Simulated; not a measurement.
**AlH3 (Fd-3m): Al_H, q = +2**

How does the lattice of AlH3 (Fd-3m) respond to Al_H at charge +2, and which states lie at the filling edge? The model is a cell of 64 host atoms with 1 H taken out and 1 Al put in.

Program: an electronic-structure code. Level of theory: plane-wave PAW DFT, PBEsol; relaxation and single points of a defect supercell at fixed charge in a uniform background. Results are calculated unless marked as measured.

## (1) Set-up

The cell holds 64 atoms: 17 Al and 47 H. Its edges and angles: a = 9.021 Å, b = 9.021 Å, c = 9.021 Å, α = 90.0°, β = 90.0°, γ = 90.0°. It derives from AlH3 (space group Fd-3m). Nearest the centre at fractional (0.500, 0.697, 0.500): Al32 at 0.00 Å, Al16 at 1.72 Å, Al6 at 1.72 Å, H58 at 2.36 Å, H48 at 2.36 Å, H42 at 2.36 Å, H64 at 2.36 Å, H20 at 2.51 Å. The cell carries charge +2.

Screening for the image-charge correction: ε∞ = 3.61, ε0 = 7.73, from a response run on this crystal (DFPT, PBEsol) at that run's own cell.

The cell's shortest repeat is 9.0 Å.

## (2) Relaxation, PBEsol

Random displacements of about 0.05 Å break the site symmetry at the start, so that the relaxation can reach a distorted minimum if there is one. Forces are taken at one point at (¼, ¼, ¼). The cell holds 2 electrons fewer than the neutral one, with a uniform background that keeps it neutral on the whole.

Contents of qp2.relax/input.yaml:

```yaml
crystal:
  lattice:
    - [9.02102757, 0.0, 0.0]
    - [0.0, 9.02102757, 0.0]
    - [0.0, 0.0, 9.02102757]
  atoms:
    - { symbol: Al, position: [0.125, 0.375, 0.875] }
    - { symbol: Al, position: [0.125, 0.875, 0.375] }
    - { symbol: Al, position: [0.625, 0.375, 0.375] }
    - { symbol: Al, position: [0.625, 0.875, 0.875] }
    - { symbol: Al, position: [0.375, 0.125, 0.875] }
    - { symbol: Al, position: [0.375, 0.625, 0.375] }
    - { symbol: Al, position: [0.875, 0.125, 0.375] }
    - { symbol: Al, position: [0.875, 0.625, 0.875] }
    - { symbol: Al, position: [0.375, 0.375, 0.625] }
    - { symbol: Al, position: [0.375, 0.875, 0.125] }
    - { symbol: Al, position: [0.875, 0.375, 0.125] }
    - { symbol: Al, position: [0.875, 0.875, 0.625] }
    - { symbol: Al, position: [0.125, 0.125, 0.625] }
    - { symbol: Al, position: [0.125, 0.625, 0.125] }
    - { symbol: Al, position: [0.625, 0.125, 0.125] }
    - { symbol: Al, position: [0.625, 0.625, 0.625] }
    - { symbol: H, position: [0.0, 0.0, 0.30329928] }
    - { symbol: H, position: [0.0, 0.5, 0.80329928] }
    - { symbol: H, position: [0.5, 0.0, 0.80329928] }
    - { symbol: H, position: [0.5, 0.5, 0.30329928] }
    - { symbol: H, position: [0.0, 0.0, 0.69670072] }
    - { symbol: H, position: [0.0, 0.5, 0.19670072] }
    - { symbol: H, position: [0.5, 0.0, 0.19670072] }
    - { symbol: H, position: [0.5, 0.5, 0.69670072] }
    - { symbol: H, position: [0.0, 0.30329928, 0.0] }
    - { symbol: H, position: [0.0, 0.80329928, 0.5] }
    - { symbol: H, position: [0.5, 0.30329928, 0.5] }
    - { symbol: H, position: [0.5, 0.80329928, 0.0] }
    - { symbol: H, position: [0.0, 0.19670072, 0.5] }
    - { symbol: H, position: [0.0, 0.69670072, 0.0] }
    - { symbol: H, position: [0.5, 0.19670072, 0.0] }
    - { symbol: H, position: [0.5, 0.69670072, 0.5] }
    - { symbol: H, position: [0.30329928, 0.0, 0.0] }
    - { symbol: H, position: [0.30329928, 0.5, 0.5] }
    - { symbol: H, position: [0.80329928, 0.0, 0.5] }
    - { symbol: H, position: [0.80329928, 0.5, 0.0] }
    - { symbol: H, position: [0.19670072, 0.0, 0.5] }
    - { symbol: H, position: [0.19670072, 0.5, 0.0] }
    - { symbol: H, position: [0.69670072, 0.0, 0.0] }
    - { symbol: H, position: [0.69670072, 0.5, 0.5] }
    - { symbol: H, position: [0.25, 0.25, 0.94670072] }
    - { symbol: H, position: [0.25, 0.75, 0.44670072] }
    - { symbol: H, position: [0.75, 0.25, 0.44670072] }
    - { symbol: H, position: [0.75, 0.75, 0.94670072] }
    - { symbol: H, position: [0.25, 0.25, 0.55329928] }
    - { symbol: H, position: [0.25, 0.75, 0.05329928] }
    - { symbol: H, position: [0.75, 0.25, 0.05329928] }
    - { symbol: H, position: [0.75, 0.75, 0.55329928] }
    - { symbol: H, position: [0.25, 0.44670072, 0.75] }
    - { symbol: H, position: [0.25, 0.94670072, 0.25] }
    - { symbol: H, position: [0.75, 0.44670072, 0.25] }
    - { symbol: H, position: [0.75, 0.94670072, 0.75] }
    - { symbol: H, position: [0.25, 0.05329928, 0.75] }
    - { symbol: H, position: [0.25, 0.55329928, 0.25] }
    - { symbol: H, position: [0.75, 0.05329928, 0.25] }
    - { symbol: H, position: [0.75, 0.55329928, 0.75] }
    - { symbol: H, position: [0.44670072, 0.25, 0.75] }
    - { symbol: H, position: [0.44670072, 0.75, 0.25] }
    - { symbol: H, position: [0.94670072, 0.25, 0.25] }
    - { symbol: H, position: [0.94670072, 0.75, 0.75] }
    - { symbol: H, position: [0.05329928, 0.25, 0.75] }
    - { symbol: H, position: [0.05329928, 0.75, 0.25] }
    - { symbol: H, position: [0.55329928, 0.25, 0.25] }
    - { symbol: H, position: [0.55329928, 0.75, 0.75] }
  supercell: [1, 1, 1]
  defects: [{ substitution: { at: 31, symbol: Al } }]
total_charge: 2
basis:
  ecutwfc: 420
  xc_grid: 2
hamiltonian:
  xc: pbesol
kpoints:
  mp_grid: { grid: [1, 1, 1], shift: [0.25, 0.25, 0.25] }
scf:
  occupations: { method: fixed }
  max_iter: 80
output:
  forces: true
  charged_corrections: { epsilon: 3.61, static_epsilon: 7.73 }
relax:
  f_tol: 0.02
  max_steps: 80
  random_displacement: { amplitude: 0.05, seed: 3764 }
checkpoint:
  write: "../qp2.relax.run"
  compress: false
  write_wavefunctions: true
  write_every: 100000
```

Launch:

```bash
> dft run input.yaml --threads 4 --pin off --max-ram 7536MiB --backend cpu --events-out ev --progress --plain --runs-dir out
```

Numbers of over 12 decimals in the logs are rounded to 6 here.

What it wrote:

```text
[... repeated set-up lines and file paths are left out, and long positions are rounded to six places ...]
Engine: dft, aarch64-unknown-linux-gnu
Pseudopotentials: kind: paw
Pseudopotential: Al, paw, valence charge 3, recommended cutoff 420 eV (normal), Al.paw
Pseudopotential: H, paw, valence charge 1, recommended cutoff 420 eV (normal), H.paw
Functional definition: PBEsol
  exchange = pbesol_x
  correlation = pbesol_c
Crystal: 64 atoms, lattice volume = 734.122 Å³
Basis set: ecut = 420 eV, 14363 PW (Γ), exchange–correlation on 128×128×128 points (8 copies of the dense FFT grid, shifted against one another)
Bands: 112, of which v1, the nominal top of the filled ones, is band 48 counted from 1 (47 counted from 0)
Symmetry: 1 space group operations
k-points: 1
Non-local potential: Al, projectors of the file, l = 0: 2, l = 1: 2, l = 2: 1
Non-local potential: H, projectors of the file, l = 0: 2, l = 1: 1
PAW form: soft (Blöchl's): semilocal exchange-correlation on the pseudo side does not see the compensation charge
PAW frozen core: Al, regenerated for the run's functional, and the local potential with it (the file was generated under x = pbe(κ = 0.804, μ = 0.219515), c = pbe(β = 0.066725))
PAW one-centre angular grid: Al, 110 points (default); XC on 64 Gauss nodes
PAW one-centre angular grid: H, 110 points (default); XC on 64 Gauss nodes
Initial density: superposition of atomic densities (neutral atoms scaled as one to the charged cell's electrons: chi_scale 0, normalization atom), corrected by the library's trained network
Initial wavefunctions: pseudopotential atomic-orbital guess
Functional: x = pbesol(κ = 0.804, μ = 0.123457), c = pbesol(β = 0.046)
SCF iter   1: F=—  HF=-9637.361722 eV  |F-HF|=—  |Δ(HF+E_count)|=         —  Δρ=8.53e-3  dr2=2.20e0  ethr=1.77e-3  ⟨swp⟩=5.0  Hψ=383  notcnv=0  defer=62
preconditioner: auto → Resta (q_TF=auto, 1.944 Å⁻¹)  ε∞=2.6  [insulator: Δε(μ)=1.811 eV  Ē_g=10.727 eV  n_scr=80 (ndim 8)  ℏωp=13.4 eV  f_vac=0.139  ε∞_Penn≈2.6  vacuum switching on, ρ_ref=8.3e-3 e/Å³]
SCF iter   2: F=—  HF=-9636.807185 eV  |F-HF|=—  |Δ(HF+E_count)|=   5.55e-1  Δρ=4.75e-3  dr2=1.94e-1  ethr=1.77e-3  ⟨swp⟩=3.0  Hψ=125  notcnv=0  defer=62
SCF iter   3: F=—  HF=-9636.775762 eV  |F-HF|=—  |Δ(HF+E_count)|=   3.14e-2  Δρ=2.01e-3  dr2=3.60e-2  ethr=2.02e-4  ⟨swp⟩=2.0  Hψ=104  notcnv=0  defer=62
SCF iter   4: F=—  HF=-9636.771888 eV  |F-HF|=—  |Δ(HF+E_count)|=   3.87e-3  Δρ=3.06e-4  dr2=9.46e-4  ethr=3.75e-5  ⟨swp⟩=3.0  Hψ=105  notcnv=0  defer=62
SCF iter   5: F=—  HF=-9636.772821 eV  |F-HF|=—  |Δ(HF+E_count)|=   9.33e-4  Δρ=7.93e-5  dr2=1.04e-4  ethr=9.85e-7  ⟨swp⟩=2.0  Hψ=162  notcnv=0  defer=62
SCF iter   6: F=—  HF=-9636.772857 eV  |F-HF|=—  |Δ(HF+E_count)|=   3.56e-5  Δρ=2.63e-5  dr2=1.10e-5  ethr=1.08e-7  ⟨swp⟩=2.0  Hψ=86  notcnv=0  defer=62
SCF iter   7: F=-9636.772866 eV  HF=-9636.772866 eV  |F-HF|=3.73e-7  |Δ(HF+E_count)|=   9.26e-6  Δρ=9.10e-6  dr2=1.62e-6  ethr=1.04e-8  ⟨swp⟩=4.0  Hψ=260  notcnv=0
SCF 1 converged in 7 iterations: F = -9636.772866 eV  dr2 = 1.62e-6
  greatest PAW one-centre occupation: 0.745 electrons in one spin orbital (limit 2), on the Al atom at site 31 (counted from 0), in its partial waves of l = 0
relax step   1: F+E_penalty+E_count = -9636.77286575 eV  Δ(F+E_penalty+E_count) = +0.000e0 eV  max|allowed force component| = 1.775e1 eV/Å  Δτ_max = 0.0000 Å  (7 SCF iters, dr2 threshold 1.00e-5 eV, accepted)
[... the SCF cycles and remarks between the steps are left out from here to the last step ...]
relax step   2: F+E_penalty+E_count = -9645.25781607 eV  Δ(F+E_penalty+E_count) = -8.485e0 eV  max|allowed force component| = 8.938e0 eV/Å  Δτ_max = 0.1949 Å  (5 SCF iters, dr2 threshold 1.00e-4 eV, accepted)
relax step   3: F+E_penalty+E_count = -9649.28970921 eV  Δ(F+E_penalty+E_count) = -4.032e0 eV  max|allowed force component| = 4.746e0 eV/Å  Δτ_max = 0.1948 Å  (5 SCF iters, dr2 threshold 1.00e-4 eV, accepted)
relax step   4: F+E_penalty+E_count = -9650.75966026 eV  Δ(F+E_penalty+E_count) = -1.470e0 eV  max|allowed force component| = 3.016e0 eV/Å  Δτ_max = 0.1948 Å  (5 SCF iters, dr2 threshold 1.00e-4 eV, accepted)
relax step   5: F+E_penalty+E_count = -9651.52894065 eV  Δ(F+E_penalty+E_count) = -7.693e-1 eV  max|allowed force component| = 1.967e0 eV/Å  Δτ_max = 0.1949 Å  (5 SCF iters, dr2 threshold 1.00e-4 eV, accepted)
relax step   6: F+E_penalty+E_count = -9651.97623034 eV  Δ(F+E_penalty+E_count) = -4.473e-1 eV  max|allowed force component| = 1.334e0 eV/Å  Δτ_max = 0.1989 Å  (5 SCF iters, dr2 threshold 1.00e-4 eV, accepted)
relax step   7: F+E_penalty+E_count = -9652.25756365 eV  Δ(F+E_penalty+E_count) = -2.813e-1 eV  max|allowed force component| = 9.385e-1 eV/Å  Δτ_max = 0.1950 Å  (5 SCF iters, dr2 threshold 1.00e-4 eV, accepted)
relax step   8: F+E_penalty+E_count = -9652.44806531 eV  Δ(F+E_penalty+E_count) = -1.905e-1 eV  max|allowed force component| = 6.422e-1 eV/Å  Δτ_max = 0.1950 Å  (4 SCF iters, dr2 threshold 1.00e-4 eV, accepted)
relax step   9: F+E_penalty+E_count = -9652.58450849 eV  Δ(F+E_penalty+E_count) = -1.364e-1 eV  max|allowed force component| = 4.892e-1 eV/Å  Δτ_max = 0.2000 Å  (4 SCF iters, dr2 threshold 1.00e-4 eV, accepted)
relax step  10: F+E_penalty+E_count = -9652.71347175 eV  Δ(F+E_penalty+E_count) = -1.290e-1 eV  max|allowed force component| = 3.224e-1 eV/Å  Δτ_max = 0.1939 Å  (4 SCF iters, dr2 threshold 1.00e-4 eV, accepted)
relax step  11: F+E_penalty+E_count = -9652.84152592 eV  Δ(F+E_penalty+E_count) = -1.281e-1 eV  max|allowed force component| = 3.092e-1 eV/Å  Δτ_max = 0.1967 Å  (4 SCF iters, dr2 threshold 4.51e-5 eV, accepted)
relax step  12: F+E_penalty+E_count = -9652.96956603 eV  Δ(F+E_penalty+E_count) = -1.280e-1 eV  max|allowed force component| = 2.831e-1 eV/Å  Δτ_max = 0.1972 Å  (4 SCF iters, dr2 threshold 4.15e-5 eV, accepted)
relax step  13: F+E_penalty+E_count = -9653.08026946 eV  Δ(F+E_penalty+E_count) = -1.107e-1 eV  max|allowed force component| = 1.129e-1 eV/Å  Δτ_max = 0.1950 Å  (4 SCF iters, dr2 threshold 6.72e-5 eV, accepted)
relax step  14: F+E_penalty+E_count = -9652.99979468 eV  Δ(F+E_penalty+E_count) = +8.047e-2 eV  max|allowed force component| = 4.127e-1 eV/Å  Δτ_max = 0.2000 Å  (6 SCF iters, dr2 threshold 2.03e-6 eV, rejected (line search))
relax step  15: F+E_penalty+E_count = -9653.10775988 eV  Δ(F+E_penalty+E_count) = -2.749e-2 eV  max|allowed force component| = 7.917e-2 eV/Å  Δτ_max = 0.0972 Å  (7 SCF iters, accepted)
relax step  16: F+E_penalty+E_count = -9653.12392434 eV  Δ(F+E_penalty+E_count) = -1.616e-2 eV  max|allowed force component| = 4.315e-2 eV/Å  Δτ_max = 0.1000 Å  (5 SCF iters, dr2 threshold 9.96e-7 eV, accepted)
relax step  17: F+E_penalty+E_count = -9653.14316154 eV  Δ(F+E_penalty+E_count) = -1.924e-2 eV  max|allowed force component| = 1.095e-1 eV/Å  Δτ_max = 0.1494 Å  (6 SCF iters, dr2 threshold 5.53e-7 eV, accepted)
relax step  18: F+E_penalty+E_count = -9653.17576034 eV  Δ(F+E_penalty+E_count) = -3.260e-2 eV  max|allowed force component| = 1.616e-1 eV/Å  Δτ_max = 0.1953 Å  (5 SCF iters, dr2 threshold 3.56e-6 eV, accepted)
relax step  19: F+E_penalty+E_count = -9653.19900106 eV  Δ(F+E_penalty+E_count) = -2.324e-2 eV  max|allowed force component| = 2.354e-1 eV/Å  Δτ_max = 0.1943 Å  (5 SCF iters, dr2 threshold 2.61e-5 eV, accepted)
relax step  20: F+E_penalty+E_count = -9653.17621220 eV  Δ(F+E_penalty+E_count) = +2.279e-2 eV  max|allowed force component| = 3.894e-1 eV/Å  Δτ_max = 0.2000 Å  (5 SCF iters, dr2 threshold 5.54e-5 eV, rejected (line search))
relax step  21: F+E_penalty+E_count = -9653.21855700 eV  Δ(F+E_penalty+E_count) = -1.956e-2 eV  max|allowed force component| = 9.934e-2 eV/Å  Δτ_max = 0.0814 Å  (7 SCF iters, accepted)
relax step  22: F+E_penalty+E_count = -9653.22155268 eV  Δ(F+E_penalty+E_count) = -2.996e-3 eV  max|allowed force component| = 7.262e-2 eV/Å  Δτ_max = 0.1000 Å  (5 SCF iters, dr2 threshold 1.76e-6 eV, accepted)
relax step  23: F+E_penalty+E_count = -9653.22348459 eV  Δ(F+E_penalty+E_count) = -1.932e-3 eV  max|allowed force component| = 2.318e-2 eV/Å  Δτ_max = 0.0287 Å  (5 SCF iters, dr2 threshold 9.39e-7 eV, accepted)
SCF iter   1: F=—  HF=-9653.225069 eV  |F-HF|=—  |Δ(HF+E_count)|=         —  Δρ=8.82e-4  dr2=3.96e-3  ethr=4.07e-5  ⟨swp⟩=4.0  Hψ=204  notcnv=0  defer=62
SCF iter   2: F=—  HF=-9653.224284 eV  |F-HF|=—  |Δ(HF+E_count)|=   7.85e-4  Δρ=4.50e-4  dr2=1.02e-3  ethr=4.12e-6  ⟨swp⟩=1.0  Hψ=120  notcnv=0  defer=62
SCF iter   3: F=—  HF=-9653.224027 eV  |F-HF|=—  |Δ(HF+E_count)|=   2.57e-4  Δρ=1.70e-5  dr2=2.64e-6  ethr=1.06e-6  ⟨swp⟩=2.0  Hψ=100  notcnv=0  defer=60
SCF iter   4: F=—  HF=-9653.224240 eV  |F-HF|=—  |Δ(HF+E_count)|=   2.13e-4  Δρ=5.09e-6  dr2=2.61e-7  ethr=1.04e-10  ⟨swp⟩=5.0  Hψ=308  notcnv=0
SCF iter   5: F=-9653.224240 eV  HF=-9653.224240 eV  |F-HF|=1.39e-8  |Δ(HF+E_count)|=   1.88e-7  Δρ=1.17e-6  dr2=2.24e-8  ethr=1.04e-10  ⟨swp⟩=4.0  Hψ=260  notcnv=0
SCF 24 converged in 5 iterations: F = -9653.224240 eV  dr2 = 2.24e-8
relax step  24: F+E_penalty+E_count = -9653.22423991 eV  Δ(F+E_penalty+E_count) = -7.553e-4 eV  max|allowed force component| = 1.486e-2 eV/Å  Δτ_max = 0.0157 Å  (5 SCF iters, accepted)
NSCF: frozen V_eff on 1 k-points
the band table was solved once a step of the walk had ended and its energy, with any forces and stress, was formed, with the checks that follow a solve (892 applications of the Hamiltonian). They found nothing against the state; [...]
SCF converged after 5 iterations
Free energy (F): -9653.224240 eV
Harris-Foulkes:  -9653.224240 eV  (|F-HF|=1.39e-8)
Internal energy: -9653.224240 eV  (E = F + TS)
E sigma→0 (E₀):  -9653.224240 eV
Fermi energy:    -0.004664 eV
--- Per-component energies (eV) ---
  E_band       = -367.038347
  E_kinetic    = 1026.879927
  E_local      = -1512.296667  (includes V_loc(G=0)·N_el)
  E_nonlocal   = 234.056358
  E_hartree    = 493.190828
  E_xc         = -1066.646674
  E_vxc        = -1012.789046  (∫ρ·V_xc dr)
  E_paw        = -7751.690070  (= ΣΔE_a)
  E_vpaw       = -89.212364  (= ΣTr[D̂ρ^β])
  E_aug_tail   = -0.058298  (compensation charges beyond the density's cutoff)
  E_ewald      = -1076.985007
  E_core_change = 0.325363  (= ΣΔE_core)
  E_smearing   = -0.000000  (= −TS)
  E_closure    = 0.000000  (closes the sum)
  E_deformation_potential = 15.502124  (in the stress; not in F)
  Σ components = -9653.224240   (vs F -9653.224240, Δ=0.00e0)
--- Forces (eV/Å), atoms counted from 1 ---
  atom   1  Al     0.00161851     0.00330623     0.00140615
  atom   2  Al     0.00220153     0.00429895    -0.00320847
  [... 3 atoms left out ...]
  atom   6  Al    -0.00099105    -0.01485539     0.00012465
  [... 9 atoms left out ...]
  atom  16  Al    -0.00406520    -0.00038568     0.00185427
  [... 3 atoms left out ...]
  atom  20  H     -0.00261183     0.00404394     0.00108716
  [... 3 atoms left out ...]
  atom  24  H     -0.00148118    -0.00259273    -0.00056503
  [... 7 atoms left out ...]
  atom  32  Al     0.00088050     0.00932283     0.00073437
  [... 1 atom left out ...]
  atom  34  H      0.00197918     0.00496415    -0.00167834
  [... 7 atoms left out ...]
  atom  42  H     -0.00550174     0.00070655    -0.00652182
  [... 5 atoms left out ...]
  atom  48  H     -0.00172858    -0.00032831     0.00020458
  [... 9 atoms left out ...]
  atom  58  H      0.00130015     0.00451746     0.00575029
  [... 5 atoms left out ...]
  atom  64  H      0.00057636    -0.00115025     0.00066675
  max |Σ_I F_I| component: 6.73e-5 eV/Å
--- Charged-cell corrections in eV (Makov–Payne, q = +2.000 e, ε = 7.730) ---
  F (periodic)     = -9653.224240  (uncorrected; the corrections below are reported, never added to it)
  E_corr1          = +1.171794  (monopole, q²α_M/2εL)
  F Makov-Payne    = -9652.052446  (F + E_corr1; no measured alignment; for a localised charge, not one spread in a band: unchecked)
  no potential alignment in this run, which stands beside a crystal: run the host's input off dft write-host-input, and read the two finished runs by dft place-levels (neither reads a slab, a wire or a sheet, whose cell leaves a vacuum)
--- Band table (eV) ---
  k-point 0: bands = ["-8.8942", "-8.3508", "-8.1093", "-8.0934", [... 104 left out ...] "9.6612", "9.7192", "9.7814", "9.9194"]
--- Relaxed structure (24 steps of the walk, 22 accepted, 0 SCFs on fresh bases) ---
  F+E_penalty+E_count = -9653.22423991 eV   max|allowed force component| = 1.486e-2 eV/Å
  atoms:
    - { symbol: Al, position: [0.134078, 0.372719, 0.885010] }
    - { symbol: Al, position: [0.109984, 0.873449, 0.376665] }
    [... 3 atoms left out ...]
    - { symbol: Al, position: [0.365436, 0.597404, 0.356831] }
    [... 9 atoms left out ...]
    - { symbol: Al, position: [0.642190, 0.612161, 0.639912] }
    [... 3 atoms left out ...]
    - { symbol: H, position: [0.469261, 0.466740, 0.273187] }
    [... 3 atoms left out ...]
    - { symbol: H, position: [0.524931, 0.480249, 0.712137] }
    [... 7 atoms left out ...]
    - { symbol: Al, position: [0.408065, 0.920197, 0.457257] }
    [... 1 atom left out ...]
    - { symbol: H, position: [0.349658, 0.529001, 0.527048] }
    [... 7 atoms left out ...]
    - { symbol: H, position: [0.264472, 0.758883, 0.448867] }
    [... 5 atoms left out ...]
    - { symbol: H, position: [0.746376, 0.748121, 0.552122] }
    [... 9 atoms left out ...]
    - { symbol: H, position: [0.457592, 0.739352, 0.273624] }
    [... 5 atoms left out ...]
    - { symbol: H, position: [0.546567, 0.741402, 0.736732] }
```

Run time: 56 s. Hardware: 4 threads of Arm Neoverse V1, shared host; peak memory 0.78 GiB.

The steps of the relaxation (22 of 24):

```csv
step,energy less that of the first step (eV),largest force component (eV/Å)
1,0.0000,17.7470
2,-8.4850,8.9381
3,-12.5168,4.7461
4,-13.9868,3.0160
5,-14.7561,1.9674
6,-15.2034,1.3340
8,-15.6752,0.6422
9,-15.8116,0.4892
10,-15.9406,0.3224
11,-16.0687,0.3092
12,-16.1967,0.2831
13,-16.3074,0.1129
14,-16.2269,0.4127
15,-16.3349,0.0792
16,-16.3511,0.0431
17,-16.3703,0.1095
19,-16.4261,0.2354
20,-16.4033,0.3894
21,-16.4457,0.0993
22,-16.4487,0.0726
23,-16.4506,0.0232
24,-16.4514,0.0149
```

Relaxation steps 14, 20 were tried and not accepted.

The atoms that moved most (Å, from the sites as typed, ahead of the random displacement, the mean shift of all atoms taken out):

```csv
atom,dx,dy,dz,length
Al32,-0.836,2.021,-0.389,2.221
H40,-0.671,0.380,-0.313,0.832
H34,0.411,0.266,0.240,0.546
H20,-0.284,-0.296,-0.275,0.494
H50,0.323,-0.112,0.294,0.451
H54,-0.367,-0.058,0.224,0.433
H56,0.280,-0.186,-0.190,0.386
Al6,-0.093,-0.244,-0.167,0.311
```

The largest force component ends at 0.0149 eV/Å, within the tolerance of 0.02 eV/Å. The energy fell by 16.45 eV, counted from the randomly displaced start.

Neighbours of Al32 at the end:

```csv
atom,distance (Å)
H50,1.920
H42,1.950
H37,2.022
H58,2.368
H23,2.611
Al2,2.817
Al6,3.074
Al10,3.078
```

[end of part 1 of 2]

[Logs are printed without paths, hosts, clocks, repeated set-up lines and the standing remarks that a program may print on its own settings, such as how far it seeks lower states.]

[Hosts, paths, dates, database ids (printed as entryN), source tags and the programs' standing remarks are cut or masked in the printed files.]

[A defect's name tells the site on which it was built; relaxed atoms can leave that site.]

[For some hosts the program warned that the k-mesh of the response run may be too coarse for force constants and the static dielectric constant; such warnings are not shown here.]
